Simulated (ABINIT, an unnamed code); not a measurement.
# Sr2TaGaO6 (I4/m): G0W0 on several meshes in ABINIT

How does the mesh move the gap of Sr2TaGaO6 (I4/m)?

Calculated with ABINIT 10.8.3; LDA and many-body steps on it, plane waves.

Report form: the programs' logs are mostly left out.

**1. The starting structure**

The structure is tetragonal, space group I4/m (No. 87). Conventional cell: a = 5.575 Å, b = 5.575 Å, c = 7.895 Å, α = 90.00°, β = 90.00°, γ = 90.00°. Nearest to Sr lie 12 O at 2.70 to 2.89 Å. Nearest to Ta lie 6 O at 1.97 to 1.98 Å. Nearest to Ga lie 6 O at 1.97 to 1.98 Å. Nearest to O lie 1 Ga at 1.97 Å and 1 Ta at 1.97 Å and 4 Sr at 2.79 Å. Nearest to O lie 1 Ga at 1.98 Å and 1 Ta at 1.98 Å and 4 Sr at 2.70 to 2.89 Å. Farther neighbours and most contacts between anions are not listed.

The cell and positions come from the Crystallography Open Database and are kept as given unless a step says otherwise. Spin-orbit coupling is left out unless a step names it.

**2. Empty states on the mesh, 2×2×2 mesh, 275 bands**

This step: ABINIT 10.8.3; DFT, LDA, plane waves, norm-conserving pseudopotentials.

The sums over transitions need many empty states on a uniform mesh; this step solves for them.

run.abi reads:

```
acell 3*1.0 Angstrom
rprim 
  -2.787695000000 2.787695000000 3.947450000000
  2.787695000000 -2.787695000000 3.947450000000
  2.787695000000 2.787695000000 -3.947450000000
ntypat 4
znucl 38 73 31 8
natom 10
typat 1 1 2 3 4 4 4 4 4 4
xred 
  0.750000000000 0.250000000000 0.500000000000
  0.250000000000 0.750000000000 0.500000000000
  0.500000000000 0.500000000000 0.000000000000
  0.000000000000 0.000000000000 0.000000000000
  0.249900000000 0.249900000000 0.000000000000
  0.750100000000 0.750100000000 0.000000000000
  0.232700000000 0.267100000000 0.499800000000
  0.267100000000 0.767300000000 0.034400000000
  0.767300000000 0.732900000000 0.500200000000
  0.732900000000 0.232700000000 0.965600000000
pp_dirpath "pseudos"
pseudos "Sr.upf, Ta.upf, Ga.upf, O.upf"
ecut 62
ngkpt 2 2 2
nshiftk 1
shiftk 0 0 0
kptopt 1
chksymbreak 0
iscf -2
irdden 1
istwfk *1
nband 275
nbdbuf 24
tolwfr 1e-09
nstep 60
prtvol 0
indata_prefix "in"
outdata_prefix "out"
tmpdata_prefix "tmp"
```

On the command line:

```bash
> OMP_NUM_THREADS=4 mpirun -n 4 abinit run.abi > log
```

It took 2.3 min on 4 MPI ranks of Arm Neoverse V2, shared host; peak memory 0.89 GiB; 19 min of CPU time.

Numbers from this step:

```yaml
gap: 3.980 eV
k_of_the_valence_top: 0, 0, 0
k_of_the_conduction_bottom: 0, 0, 0
least_direct_gap: 3.980 eV
k_points_computed: 4
lowest_point_of_the_top_converged_band_above_the_valence_top: 71.0517 eV
```

On this mesh the gap is 3.980 eV.

The density comes from a self-consistent run that is not shown.

**3. Screening, 2×2×2 mesh, 133 bands, screening to 114.3 eV**

The RPA dielectric matrix is built and inverted for each q.

This step: RPA screening on LDA, plane waves, norm-conserving pseudopotentials.

run.abi: that of step 2 with these lines changed.

```diff
@@ -28,10 +28,11 @@
 chksymbreak 0
-iscf -2
-irdden 1
 istwfk *1
-nband 275
-nbdbuf 24
-tolwfr 1e-09
-nstep 60
-prtvol 0
+occopt 1
+irdwfk 1
+optdriver 3
+nband 133
+ecuteps 4.2
+inclvkb 2
+awtr 1
+symchi 1
 indata_prefix "in"
```

On the command line:

```bash
> OMP_NUM_THREADS=1 mpirun -n 16 abinit run.abi > log
```

Run time: 80 s. Hardware: 16 MPI ranks; peak memory 29 GiB.

Numbers from this step:

```yaml
eps_infinity_with_local_fields_on_this_mesh_along_the_program_s_q_direction: 4.988
the_same_without_local_fields: 5.510
plasma_frequency: 34.19 eV
plane_waves_in_the_screening_matrix: 331
```

Local fields lower ε∞ by 9 %. On a Γ-centred mesh this coarse the value itself is usually too large, while a short band sum pulls it down.

**4. 2×2×2**

The self-energy is evaluated for the states that the input lists, and the levels follow from it, in one-shot runs by the linearised quasiparticle equation.

This step: G0W0 on LDA, plane waves, norm-conserving pseudopotentials.

run.abi: that of step 3 with these lines changed.

```diff
@@ -31,8 +31,15 @@
 irdwfk 1
-optdriver 3
+optdriver 4
 nband 133
+gwcalctyp 0
+ecutsigx 62
+symsigma 1
+nkptgw 1
+kptgw 
+  0.0000000000 0.0000000000 0.0000000000
+bdgw 
+  51 54
 ecuteps 4.2
-inclvkb 2
-awtr 1
-symchi 1
+irdscr 1
+ppmodel 1
 indata_prefix "in"
```

It took 10 s on 16 MPI ranks; peak memory 11 GiB.

Numbers from this step:

- G0W0 gap on the points computed: 5.546 eV
- starting gap on the mesh: 3.980 eV
- k of the valence top: 0, 0, 0
- k of the conduction bottom: 0, 0, 0
- Z at the valence top: 0.794
- Z at the conduction bottom: 0.839
- least direct G0W0 gap on the computed points: 5.546 eV

The gap on the mesh goes from 3.98 eV to 5.55 eV, a correction of +1.57 eV.

**5. Empty states on the mesh, 4×4×4 mesh, 145 bands**

This step: DFT, LDA, plane waves, norm-conserving pseudopotentials.

run.abi: that of step 4 with these lines changed.

```diff
@@ -23,3 +23,3 @@
 ecut 62
-ngkpt 2 2 2
+ngkpt 4 4 4
 nshiftk 1
@@ -28,18 +28,10 @@
 chksymbreak 0
+iscf -2
+irdden 1
 istwfk *1
-occopt 1
-irdwfk 1
-optdriver 4
-nband 133
-gwcalctyp 0
-ecutsigx 62
-symsigma 1
-nkptgw 1
-kptgw 
-  0.0000000000 0.0000000000 0.0000000000
-bdgw 
-  51 54
-ecuteps 4.2
-irdscr 1
-ppmodel 1
+nband 145
+nbdbuf 12
+tolwfr 1e-09
+nstep 60
+prtvol 0
 indata_prefix "in"
```

On the command line:

```bash
> OMP_NUM_THREADS=1 mpirun -n 14 abinit run.abi > log
```

The job ended after 2 min (14 MPI ranks; peak memory 2.2 GiB; 28 min of CPU time).

This step gave:

* gap: 3.980 eV
* k of the valence top: 0, 0, 0
* k of the conduction bottom: 0, 0, 0
* least direct gap: 3.980 eV
* k points computed: 14
* lowest point of the top converged band, above the valence top: 36.40 eV

On this mesh the gap is 3.980 eV.

**6. Screening, 4×4×4 mesh, 133 bands, screening to 114.3 eV**

This step: RPA screening on LDA, plane waves, norm-conserving pseudopotentials.

run.abi: that of step 5 with these lines changed.

```diff
@@ -28,10 +28,11 @@
 chksymbreak 0
-iscf -2
-irdden 1
 istwfk *1
-nband 145
-nbdbuf 12
-tolwfr 1e-09
-nstep 60
-prtvol 0
+occopt 1
+irdwfk 1
+optdriver 3
+nband 133
+ecuteps 4.2
+inclvkb 2
+awtr 1
+symchi 1
 indata_prefix "in"
@@ -39 +40,2 @@
 tmpdata_prefix "tmp"
+gwmem 10
```

On the command line:

```bash
> OMP_NUM_THREADS=1 mpirun -n 16 abinit run.abi > log
```

It took 32 min on 16 MPI ranks; peak memory 13 GiB; 8.5 h of CPU time.

Numbers from this step:

```
ε∞ with local fields, on this mesh, along the program's q direction : 4.384
the same without local fields                                       : 4.870
plasma frequency                                                    : 34.19 eV
plane waves in the screening matrix                                 : 331
```

**7. 4×4×4**

This step: G0W0 on LDA, plane waves, norm-conserving pseudopotentials.

run.abi: that of step 6 with these lines changed.

```diff
@@ -31,8 +31,15 @@
 irdwfk 1
-optdriver 3
+optdriver 4
 nband 133
+gwcalctyp 0
+ecutsigx 62
+symsigma 1
+nkptgw 1
+kptgw 
+  0.0000000000 0.0000000000 0.0000000000
+bdgw 
+  51 54
 ecuteps 4.2
-inclvkb 2
-awtr 1
-symchi 1
+irdscr 1
+ppmodel 1
 indata_prefix "in"
```

Elapsed: 22 s, on 16 MPI ranks; peak memory 14 GiB.

Numbers from this step:

```yaml
g0w0_gap_on_the_points_computed: 5.631 eV
starting_gap_on_the_mesh: 3.980 eV
k_of_the_valence_top: 0, 0, 0
k_of_the_conduction_bottom: 0, 0, 0
z_at_the_valence_top: 0.789
z_at_the_conduction_bottom: 0.834
least_direct_g0w0_gap_on_the_computed_points: 5.631 eV
```

Against G0W0 in ABINIT (2×2×2 mesh, 133 bands, screening to 114.3 eV, Godby-Needs plasmon pole), the gap moves by +0.085 eV.

**8. The runs together**

Times are wall times on 16 MPI ranks of Arm Neoverse V2, shared host, good to a factor of about two. A run's time includes the screening step that it read.

```tsv
run	mesh	bands	screening cutoff (eV)	DFT gap (eV)	gap on the mesh (eV)	direct (eV)	ε∞ used	time
2×2×2	2×2×2	133	114.3	3.980	5.546	5.546	4.99	90 s
4×4×4	4×4×4	133	114.3	3.980	5.631	5.631	4.38	32 min
```

**9. What came out**

- 2×2×2: 5.546 eV
- 4×4×4: 5.631 eV
- known limits: not at the basis limit; no spin-orbit coupling; coarse k mesh

In words: 4×4×4: +0.085 eV against 2×2×2. Bands and cutoff are finite, so the gap is not at the basis limit. The miss can reach some tenths of an eV and take either sign; the mesh is an error of its own. In the G0W0 runs levels were corrected at 1 k point alone, so a gap called «on the mesh» is the least over those, and an edge elsewhere would be missed. The 2×2×2 mesh is coarse for this cell, which bears on the long-range parts of exchange and screening. The many-body steps are scalar-relativistic: spin-orbit coupling is not in them.

[Paths, hosts, dates, memory and timing lines, banners, echoed tables and standing remarks are left out of the program output.]

[Logs are printed without paths, hosts, clocks, repeated set-up lines and the standing remarks that a program may print on its own settings, such as how far it seeks lower states.]

[Runs of the session that timed out or met a known fault of the program may be left out.]

[Hosts, paths, dates, database ids (printed as entryN), source tags and the programs' standing remarks are cut or masked in the printed files.]

[G0W0 gaps are taken among the corrected bands and points alone; a level outside them can change the order at an edge.]

[Where the unnamed code stands beside ABINIT at settings called matched, ABINIT's density can come from a denser mesh and the files from another edition; pairs whose starting gaps differed by over 0.03 eV were left out, so agreement reads better than it is.]
